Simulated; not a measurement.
**LiF (Griceite, Fm-3m): modes against uniaxial strain along [110]**

Wanted: the shifts of the zone-centre modes of LiF (Griceite, Fm-3m) with strain.

Main program and level: unnamed code; DFT PBE, scalar-relativistic, plane waves, PAW; PAW set soft_1.

**1. Starting point**

It takes space group Fm-3m (No. 225, cubic). Conventional cell: a = 4.028 Å, b = 4.028 Å, c = 4.028 Å, α = 90.00°, β = 90.00°, γ = 90.00°. Li has 6 F at 2.01 Å nearest. Nearest to F lie 6 Li at 2.01 Å. Farther neighbours and most contacts between anions are not listed.

**2. Bringing the structure to rest**

Harmonic phonons are second derivatives at a point where the forces vanish, and they are wanted at zero stress, so atoms and cell are relaxed first.

Contents of input.yaml:

```yaml
crystal:
  lattice:
    - [0.0, 2.014, 2.014]
    - [2.014, 0.0, 2.014]
    - [2.014, 2.014, 0.0]
  atoms:
    - { symbol: Li, position: [0.0, 0.0, 0.0] }
    - { symbol: F, position: [0.5, 0.5, 0.5] }
kpoints:
  mp_grid: { grid: [10, 10, 10] }
hamiltonian:
  xc: pbe
  pseudopotentials: { kind: paw, paw: { folder: soft_1 } }
scf:
  occupations: { method: gaussian, width: 0.02 }
output:
  forces: true
  stress: true
  eigenvalues: true
relax:
  adjacent_minimum: "off"
  f_tol: 0.005
  max_steps: 80
  cell: { stress_tol: 0.05 }
```

Run with:

```console
dft run input.yaml --threads 4 --pin off --max-ram 10240MiB --backend cpu --events-out ev --progress --plain --runs-dir out
```

Numbers of over 12 decimals in the logs are rounded to 6 here.

Log:

```text
Engine: dft, x86_64-unknown-linux-gnu
Pseudopotentials: kind: paw
Pseudopotential: Li, paw, valence charge 3, recommended cutoff 420 eV (normal), soft_1/Li.paw
Pseudopotential: F, paw, valence charge 7, recommended cutoff 420 eV (normal), soft_1/F.paw
Functional definition: PBE
  parameter kappa = 0.804
  parameter beta = 0.066725
  exchange = pbe_x(kappa = kappa, mu = beta*pi^2/3)
  correlation = pbe_c(beta = beta)
Crystal: 2 atoms, lattice volume = 16.338 Å³
Basis set: ecut = 420 eV, 331 PW (Γ), exchange–correlation on 40×40×40 points (8 copies of the dense FFT grid, shifted against one another)
Bands: 9, of which v1, the nominal top of the filled ones, is band 5 counted from 1 (4 counted from 0)
Symmetry: 48 space group operations
Space group: Fm-3m (ITA 225), of the structure as read, at distance tolerance 2.5e-5 Å
k-points: 47 of 1000
Non-local potential: Li, projectors of the file, l = 0: 3, l = 1: 2, l = 2: 1
Non-local potential: F, projectors of the file, l = 0: 2, l = 1: 2, l = 2: 1
PAW form: soft (Blöchl's): semilocal exchange-correlation on the pseudo side does not see the compensation charge
PAW one-centre angular grid: Li, 110 points (default); XC on 96 Gauss nodes
PAW one-centre angular grid: F, 110 points (default); XC on 64 Gauss nodes
Initial density: superposition of atomic densities (chi_scale 0.1, normalization cell, long waves kept (reshape's long-wave potential 0.00 eV rms))
Initial wavefunctions: pseudopotential atomic-orbital guess
Functional: x = pbe(κ = 0.804, μ = 0.219515), c = pbe(β = 0.066725)
SCF iter   1: F=—  HF=-1016.038137 eV  |F-HF|=—  |Δ(HF+E_count)|=         —  Δρ=5.91e-2  dr2=2.99e-1  ethr=3.10e-3  ⟨swp⟩=5.4  Hψ=2604  notcnv=0
preconditioner: auto → none  [insulator: Δε(μ)=8.253 eV  Ē_g=21.871 eV  σ=0.020 eV  W_gap=1.00  n_scr=0 (ndim 8)  ℏωp=26.0 eV  f_vac=0.000  D(μ)=0.00/eV (n_scr^D=0)  ε∞_Penn≈2.4]
SCF iter   2: F=—  HF=-1016.138342 eV  |F-HF|=—  |Δ(HF+E_count)|=   1.00e-1  Δρ=3.12e-2  dr2=7.82e-2  ethr=2.99e-3  ⟨swp⟩=2.0  Hψ=987  notcnv=0
SCF iter   3: F=—  HF=-1016.177857 eV  |F-HF|=—  |Δ(HF+E_count)|=   3.95e-2  Δρ=1.76e-2  dr2=2.52e-2  ethr=7.82e-4  ⟨swp⟩=2.0  Hψ=798  notcnv=0
SCF iter   4: F=—  HF=-1016.173087 eV  |F-HF|=—  |Δ(HF+E_count)|=   4.77e-3  Δρ=1.24e-3  dr2=1.53e-4  ethr=2.52e-4  ⟨swp⟩=2.4  Hψ=741  notcnv=0
SCF iter   5: F=—  HF=-1016.173259 eV  |F-HF|=—  |Δ(HF+E_count)|=   1.72e-4  Δρ=8.03e-5  dr2=3.38e-7  ethr=1.53e-6  ⟨swp⟩=2.6  Hψ=808  notcnv=0
SCF iter   6: F=—  HF=-1016.173209 eV  |F-HF|=—  |Δ(HF+E_count)|=   4.99e-5  Δρ=1.31e-5  dr2=1.31e-8  ethr=1.00e-9  ⟨swp⟩=5.0  Hψ=2048  notcnv=0
SCF iter   7: F=-1016.173209 eV  HF=-1016.173209 eV  |F-HF|=7.92e-10  |Δ(HF+E_count)|=   1.88e-8  Δρ=2.34e-6  dr2=2.89e-10  ethr=1.31e-10  ⟨swp⟩=1.1  Hψ=1317  notcnv=0
SCF 1 converged in 7 iterations: F = -1016.173209 eV  dr2 = 2.89e-10
  greatest PAW one-centre occupation: 1.000 electrons in one spin orbital (limit 2), on the Li atom at site 0 (counted from 0), in its partial waves of l = 0
relax step   1: F+E_penalty+E_count = -1016.17320871 eV  Δ(F+E_penalty+E_count) = +0.000e0 eV  max|allowed force component| = 9.348e-29 eV/Å  Δτ_max = 0.0000 Å  P = +2.071 GPa  Ω = 16.338 Å³  (7 SCF iters, dr2 threshold 1.00e-7 eV, accepted)
Crystal: 2 atoms, lattice volume = 16.483 Å³
Initial density: handed on by an earlier stage of this run
Initial wavefunctions: those handed on with the density
iter 1 solved again at ethr=2.72e-7 eV; its pass at ethr=3.10e-3 eV (dr2=2.72e-5 eV) is discarded
SCF iter   1: F=—  HF=-1016.174463 eV  |F-HF|=—  |Δ(HF+E_count)|=         —  Δρ=6.10e-4  dr2=2.57e-5  ethr=2.72e-7  ⟨swp⟩=2.0  Hψ=3398  notcnv=0
preconditioner: auto → none  [insulator: Δε(μ)=9.020 eV  Ē_g=22.601 eV  σ=0.020 eV  W_gap=1.00  n_scr=0 (ndim 8)  ℏωp=25.9 eV  f_vac=0.000  D(μ)=0.00/eV (n_scr^D=0)  ε∞_Penn≈2.3]
SCF iter   2: F=—  HF=-1016.174405 eV  |F-HF|=—  |Δ(HF+E_count)|=   5.79e-5  Δρ=1.87e-4  dr2=3.66e-6  ethr=2.57e-7  ⟨swp⟩=2.0  Hψ=564  notcnv=0
SCF iter   3: F=—  HF=-1016.174405 eV  |F-HF|=—  |Δ(HF+E_count)|=   5.92e-7  Δρ=1.15e-4  dr2=9.86e-7  ethr=3.66e-8  ⟨swp⟩=2.0  Hψ=545  notcnv=0
SCF iter   4: F=-1016.174405 eV  HF=-1016.174405 eV  |F-HF|=1.65e-8  |Δ(HF+E_count)|=   9.69e-8  Δρ=1.09e-5  dr2=9.31e-9  ethr=2.00e-9  ⟨swp⟩=2.1  Hψ=1400  notcnv=0
SCF 2 converged in 4 iterations: F = -1016.174405 eV  dr2 = 9.31e-9
relax step   2: F+E_penalty+E_count = -1016.17440491 eV  Δ(F+E_penalty+E_count) = -1.196e-3 eV  max|allowed force component| = 4.266e-29 eV/Å  Δτ_max = 0.0000 Å  P = +1.369 GPa  Ω = 16.483 Å³  energy of the carried Pulay correction = -3.494e-4 eV  (4 SCF iters, dr2 threshold 2.00e-7 eV, accepted)
Crystal: 2 atoms, lattice volume = 16.771 Å³
iter 1 solved again at ethr=1.01e-6 eV; its pass at ethr=3.10e-3 eV (dr2=1.01e-4 eV) is discarded
SCF iter   1: F=—  HF=-1016.175043 eV  |F-HF|=—  |Δ(HF+E_count)|=         —  Δρ=1.19e-3  dr2=9.78e-5  ethr=1.01e-6  ⟨swp⟩=2.0  Hψ=3403  notcnv=0
preconditioner: auto → none  [insulator: Δε(μ)=8.872 eV  Ē_g=22.417 eV  σ=0.020 eV  W_gap=1.00  n_scr=0 (ndim 8)  ℏωp=25.6 eV  f_vac=0.000  D(μ)=0.00/eV (n_scr^D=0)  ε∞_Penn≈2.3]
SCF iter   2: F=—  HF=-1016.174966 eV  |F-HF|=—  |Δ(HF+E_count)|=   7.72e-5  Δρ=3.71e-4  dr2=1.44e-5  ethr=9.78e-7  ⟨swp⟩=2.0  Hψ=564  notcnv=0
SCF iter   3: F=—  HF=-1016.174964 eV  |F-HF|=—  |Δ(HF+E_count)|=   1.98e-6  Δρ=2.28e-4  dr2=3.93e-6  ethr=1.44e-7  ⟨swp⟩=2.0  Hψ=542  notcnv=0
SCF iter   4: F=-1016.174965 eV  HF=-1016.174965 eV  |F-HF|=6.81e-8  |Δ(HF+E_count)|=   4.50e-7  Δρ=2.16e-5  dr2=3.83e-8  ethr=2.00e-9  ⟨swp⟩=2.3  Hψ=1546  notcnv=0
SCF 3 converged in 4 iterations: F = -1016.174965 eV  dr2 = 3.83e-8
relax step   3: F+E_penalty+E_count = -1016.17496462 eV  Δ(F+E_penalty+E_count) = -5.597e-4 eV  max|allowed force component| = 7.424e-30 eV/Å  Δτ_max = 0.0000 Å  P = +0.035 GPa  Ω = 16.771 Å³  energy of the carried Pulay correction = -1.040e-3 eV  (4 SCF iters, dr2 threshold 2.00e-7 eV, accepted)
[...]
relax step   4: F+E_penalty+E_count = -1016.17610424 eV  Δ(F+E_penalty+E_count) = -1.140e-3 eV  max|allowed force component| = 1.218e-29 eV/Å  Δτ_max = 0.0000 Å  P = +0.198 GPa  Ω = 16.771 Å³  stress off target by 1.98e-1 GPa  SCF on the basis re-selected at this cell (its energy is not comparable with the rows above)  (5 SCF iters)
[...]
relax step   5: F+E_penalty+E_count = -1016.17602572 eV  Δ(F+E_penalty+E_count) = +7.852e-5 eV  max|allowed force component| = 1.003e-29 eV/Å  Δτ_max = 0.0000 Å  P = +0.019 GPa  Ω = 16.815 Å³  energy of the carried Pulay correction = -1.075e-4 eV  (3 SCF iters, dr2 threshold 9.77e-8 eV, accepted)
iter 1 solved again at ethr=4.89e-6 eV; its pass at ethr=3.10e-3 eV (dr2=4.89e-4 eV) is discarded
SCF iter   1: F=—  HF=-1016.176264 eV  |F-HF|=—  |Δ(HF+E_count)|=         —  Δρ=2.90e-5  dr2=5.95e-8  ethr=4.89e-6  ⟨swp⟩=1.9  Hψ=3471  notcnv=0
eigensolver tolerance schedule: the retry pair's looser diagonalisation over-reported the residual by 8211.84 of it (diagonalisation noise at an unbounded share of the residual, at the tolerance the schedule requests for it); recorded, not acted on — ethr = c·dr2/N_el stays at c = 1.0e-1
preconditioner: auto → none  [insulator: Δε(μ)=8.844 eV  Ē_g=22.384 eV  σ=0.020 eV  W_gap=1.00  n_scr=0 (ndim 8)  ℏωp=25.6 eV  f_vac=0.000  D(μ)=0.00/eV (n_scr^D=0)  ε∞_Penn≈2.3]
SCF iter   2: F=—  HF=-1016.176213 eV  |F-HF|=—  |Δ(HF+E_count)|=   5.16e-5  Δρ=1.57e-5  dr2=1.46e-8  ethr=5.95e-10  ⟨swp⟩=2.0  Hψ=658  notcnv=0
SCF iter   3: F=—  HF=-1016.176213 eV  |F-HF|=—  |Δ(HF+E_count)|=   2.25e-8  Δρ=4.18e-6  dr2=1.64e-9  ethr=1.46e-10  ⟨swp⟩=2.6  Hψ=661  notcnv=0
SCF iter   4: F=—  HF=-1016.176213 eV  |F-HF|=—  |Δ(HF+E_count)|=  2.24e-10  Δρ=1.34e-6  dr2=1.46e-10  ethr=1.64e-11  ⟨swp⟩=2.0  Hψ=596  notcnv=0
SCF iter   5: F=-1016.176213 eV  HF=-1016.176213 eV  |F-HF|=3.09e-11  |Δ(HF+E_count)|=  6.03e-12  Δρ=4.17e-7  dr2=5.75e-12  ethr=1.00e-12  ⟨swp⟩=5.0  Hψ=1413  notcnv=0
SCF 6 converged in 5 iterations: F = -1016.176213 eV  dr2 = 5.75e-12
relax step   6: F+E_penalty+E_count = -1016.17621259 eV  Δ(F+E_penalty+E_count) = -1.869e-4 eV  max|allowed force component| = 9.606e-30 eV/Å  Δτ_max = 0.0000 Å  P = +0.024 GPa  Ω = 16.815 Å³  stress off target by 2.37e-2 GPa  SCF on the basis re-selected at this cell (its energy is not comparable with the rows above)  (5 SCF iters)
basis re-selected at this cell: Δ(F+E_penalty+E_count) = -1.869e-4 eV, ΔP = +0.005 GPa vs the last step (what re-selecting the basis moved, of the pressure what is left beyond the Pulay correction that the steps carried, after the strain that the cell walked since its last selection, with what the two solves' SCF thresholds leave and, on support functions, any second-order correction that the steps lacked; it is no m [...]
SCF converged after 5 iterations
Free energy (F): -1016.176213 eV
Harris-Foulkes:  -1016.176213 eV  (|F-HF|=3.09e-11)
Internal energy: -1016.176213 eV  (E = F + TS)
E sigma→0 (E₀):  -1016.176213 eV
Fermi energy:    5.157552 eV
--- Per-component energies (eV) ---
  E_band       = -120.087394
  E_kinetic    = 215.875993
  E_local      = -661.830206  (includes V_loc(G=0)·N_el)
  E_nonlocal   = 67.633997
  E_hartree    = 230.366419
  E_xc         = -87.136963
  E_vxc        = -111.834319  (∫ρ·V_xc dr)
  E_paw        = -229.266344  (= ΣΔE_a)
  E_vpaw       = -90.666716  (= ΣTr[D̂ρ^β])
  E_aug_tail   = 0.001049  (compensation charges beyond the density's cutoff)
  E_ewald      = -551.820158
  E_smearing   = -0.000000  (= −TS)
  E_closure    = -0.000000  (closes the sum)
  Σ components = -1016.176213   (vs F -1016.176213, Δ=0.00e0)
--- Forces (eV/Å), atoms counted from 1 ---
  atom   1  Li    -0.00000000    -0.00000000    -0.00000000
  atom   2  F      0.00000000     0.00000000    -0.00000000
  max |Σ_I F_I| component: 1.87e-29 eV/Å
--- Stress (GPa, compression-positive) ---
        0.023700      -0.000000      -0.000000
       -0.000000       0.023700      -0.000000
       -0.000000       0.000000       0.023700
  P = ⅓ Tr σ = 0.0237 GPa (0.237 kbar)
--- Band table (eV; the first three rows and the last of 47) ---
  k-point 0: bands = ["-40.2235", "-19.1515", "0.7355", "0.7355", "0.7355", "9.5796", "24.3175", "24.3175", "24.3175"]
  k-point 1: bands = ["-40.2186", "-19.1147", "0.4565", "0.7138", "0.7138", "9.8731", "21.7485", "23.1273", "23.1273"]
  k-point 2: bands = ["-40.2057", "-19.0163", "-0.2101", "0.6584", "0.6584", "10.5353", "19.3108", "21.6760", "21.6760"]
  k-point 46: bands = ["-40.1578", "-18.5192", "-1.5358", "-0.9458", "-0.0491", "15.4387", "15.7888", "17.9046", "19.7192"]
--- Relaxed structure (4 steps of the walk, 4 accepted, 2 SCFs on fresh bases) ---
  F+E_penalty+E_count = -1016.17621259 eV   max|allowed force component| = 9.606e-30 eV/Å   (the final SCF, on the basis selected at the relaxed cell)
  cell:  # Å, volume = 16.8145 Å³
    - [0, 2.033378, 2.033378]
    - [2.033378, 0, 2.033378]
    - [2.033378, 2.033378, 0]
  atoms:
    - { symbol: Li, position: [0, 0, 0] }
    - { symbol: F, position: [0.5, 0.5, 0.5] }
```

Elapsed: 2.3 s, on 4 threads of Intel Xeon at 2.70GHz, shared host; peak memory 0.3 GiB; 6 s of CPU time.

The steps of the relaxation:

```tsv
step	energy less that of the first step (eV)	largest force component (eV/Å)	pressure (GPa)	volume (Å³)
1	0.0000	0.0000	2.07	16.34
2	-0.0012	0.0000	1.37	16.48
3	-0.0018	0.0000	0.04	16.77
4*	-0.0029	0.0000	0.20	16.77
5	-0.0028	0.0000	0.02	16.81
6*	-0.0030	0.0000	0.02	16.81
```

Relaxation steps marked * repeat the geometry before them on a plane-wave basis chosen anew for their cell, so energy and pressure can jump there.

Forces are held to the 48 operations that the run works with; a distortion that breaks them can't arise in this run.

```tsv
conventional cell, symmetrised	before	after	change
a (Å)	4.028	4.067	+1.0 %
b (Å)	4.028	4.067	+1.0 %
c (Å)	4.028	4.067	+1.0 %
volume (Å³/atom)	8.17	8.41	+2.9 %
```

Final coordinates:

```cif
data_structure
_symmetry_space_group_name_H-M 'P 1'
_symmetry_Int_Tables_number 1
_cell_length_a 2.8756
_cell_length_b 2.8756
_cell_length_c 2.8756
_cell_angle_alpha 60.000
_cell_angle_beta 60.000
_cell_angle_gamma 60.000
_cell_volume 16.81
loop_
_atom_site_label
_atom_site_type_symbol
_atom_site_fract_x
_atom_site_fract_y
_atom_site_fract_z
_atom_site_occupancy
Li1 Li 0.00000 0.00000 0.00000 1
F2 F 0.50000 0.50000 0.50000 1
```

Numbers from this step:

* pressure: 0.02370 GPa
* gap on the k-mesh: 8.844 eV
* volume per atom: 8.407 Å³

In this step the volume went from 8.17 to 8.41 Å³/atom.

**3. Tight relaxation**

Phonons need small forces and stress, so the relaxation is finished with tight tolerances on 12×12×12 k points.

Contents of input.yaml:

```yaml
crystal:
  lattice:
    - [0.0, 2.0333783958, 2.0333783958]
    - [2.0333783958, 0.0, 2.0333783958]
    - [2.0333783958, 2.0333783958, 0.0]
  atoms:
    - { symbol: Li, position: [0.0, 0.0, 0.0] }
    - { symbol: F, position: [0.5, 0.5, 0.5] }
kpoints:
  mp_grid: { grid: [12, 12, 12] }
hamiltonian:
  xc: pbe
  pseudopotentials: { kind: paw, paw: { folder: soft_1 } }
scf:
  occupations: { method: fixed }
output:
  forces: true
  stress: true
  eigenvalues: true
  write_density: true
  write_potential: true
  elf: true
  volumetric_format: npy
relax:
  adjacent_minimum: "off"
  f_tol: 0.001
  max_steps: 60
  cell: { stress_tol: 0.01 }
```

Log:

```text
[...]
Crystal: 2 atoms, lattice volume = 16.815 Å³
Basis set: ecut = 420 eV, 331 PW (Γ), exchange–correlation on 40×40×40 points (8 copies of the dense FFT grid, shifted against one another)
Bands: 9, of which v1, the nominal top of the filled ones, is band 5 counted from 1 (4 counted from 0)
Symmetry: 48 space group operations
[...]
k-points: 72 of 1728
[...]
P = ⅓ Tr σ = 0.0025 GPa (0.025 kbar)
--- Band table (eV; the first three rows and the last of 72) ---
[...]
--- Relaxed structure (3 steps of the walk, 3 accepted, 1 SCFs on fresh bases) ---
[...]
cell:  # Å, volume = 16.8202 Å³
    - [0, 2.033609, 2.033609]
    - [2.033609, 0, 2.033609]
    - [2.033609, 2.033609, 0]
  atoms:
    - { symbol: Li, position: [0, 0, 0] }
    - { symbol: F, position: [0.500000, 0.500000, 0.500000] }
[key lines of the parts left out:]
SCF converged after 6 iterations
Free energy (F): -1016.176277 eV
Fermi energy:    0.733192 eV
```

It took 1.7 s on 4 threads; peak memory 0.32 GiB.

Little changed from the start: no atom moved by 0.005 Å and no cell edge by 0.1 %.

Numbers from this step:

```yaml
pressure: 0.002529 GPa
gap_on_the_k_mesh: 8.841 eV
volume_per_atom: 8.410 Å³
```

Valence density in the ac plane of the conventional cell at fractional y = 0.000, with atoms of Li and F within 0.2 Å of it. It is the smooth field of the valence electrons, not physical close to the nuclei.

Ten even steps from '0' (0 e/Å³) to '9' (13 e/Å³), each cell a mean:
```
41000257410002
00000022100000
00000000000000
00000000000000
10000000000001
52000012000014
95100046200027
74100024100025
21000000000002
00000000000000
00000000000000
00000011000000
20000145200001
62000279510004
```
Columns run along a (4.1 Å), rows up along c (4.1 Å), edges of the conventional cell, whose origin can differ from the input's. Atoms in or near the plane, at fractional coordinates: Li at (0.00, 0.00), Li at (0.50, 0.50), F at (0.50, 0.00), F at (0.00, 0.50).

Electrostatic potential energy in the ac plane of the conventional cell at fractional y = 0.000, with atoms of Li and F within 0.2 Å of it. With pseudopotentials it is smooth inside the atoms' cores, unlike the true potential.

Ten even steps from '_' (-41 eV) to '@' (7 eV), each cell a mean:
```
::==##@@@@==____::**@@%%**--
++**%%@@@@%%==--++@@@@@@%%**
%%@@@@@@@@@@@@%%@@@@@@@@@@%%
@@@@@@@@@@@@@@@@@@@@@@@@@@@@
++##@@@@@@%%####%%@@@@@@@@**
..--##@@@@**==--++%%@@@@++::
__..++@@%%++::__--##@@%%--__
__::**@@%%**--::==##@@@@==__
--++@@@@@@%%**++**%%@@@@%%==
%%@@@@@@@@@@%%%%@@@@@@@@@@@@
@@@@@@@@@@@@@@@@@@@@@@@@@@@@
##%%@@@@@@@@**++##@@@@@@%%##
--++%%@@@@++::..--##@@@@**==
__--##@@%%--____..++@@%%++::
```
Columns run along a (4.1 Å; values clipped at the 3rd and 97th percentile), rows up along c (4.1 Å), edges of the conventional cell, whose origin can differ from the input's. Atoms in or near the plane, at fractional coordinates: Li at (0.00, 0.00), Li at (0.50, 0.50), F at (0.50, 0.00), F at (0.00, 0.50).

ELF in the ac plane of the conventional cell at fractional y = 0.000, with atoms of Li and F within 0.2 Å of it. It is the smooth field of the valence electrons, not physical close to the nuclei.

Ten even steps from '_' (0.03) to '@' (0.96), each cell a mean:
```
@@++__::**%%##**##%%++__::##
::____..++##%%%%%%##--____::
________::++**##**==..______
++==::____..::::..____..--++
%%##**::______..______==##%%
##%%##==____++**--__..**%%##
++##%%++__::@@@@**..::##%%**
**##%%++__::##@@++__::**%%##
%%%%##--____::::____..++##%%
##**==..______________::++**
::..____..--++++==::____..::
..______==##%%%%##**::______
**--__..**%%####%%##==____++
@@**..::##%%**++##%%++__::@@
```
Columns run along a (4.1 Å), rows up along c (4.1 Å), edges of the conventional cell, whose origin can differ from the input's. Atoms in or near the plane, at fractional coordinates: Li at (0.00, 0.00), Li at (0.50, 0.50), F at (0.50, 0.00), F at (0.00, 0.50).

The forces vanish by symmetry and the pressure is 0.003 GPa, within the tolerances set. The cell now holds 8.41 Å³/atom.

(Continued in part 2 of 3.)

[Logs are printed without paths, hosts, clocks, repeated set-up lines and the standing remarks that a program may print on its own settings, such as how far it seeks lower states.]

[Hosts, paths, dates, database ids (printed as entryN), source tags and the programs' standing remarks are cut or masked in the printed files.]
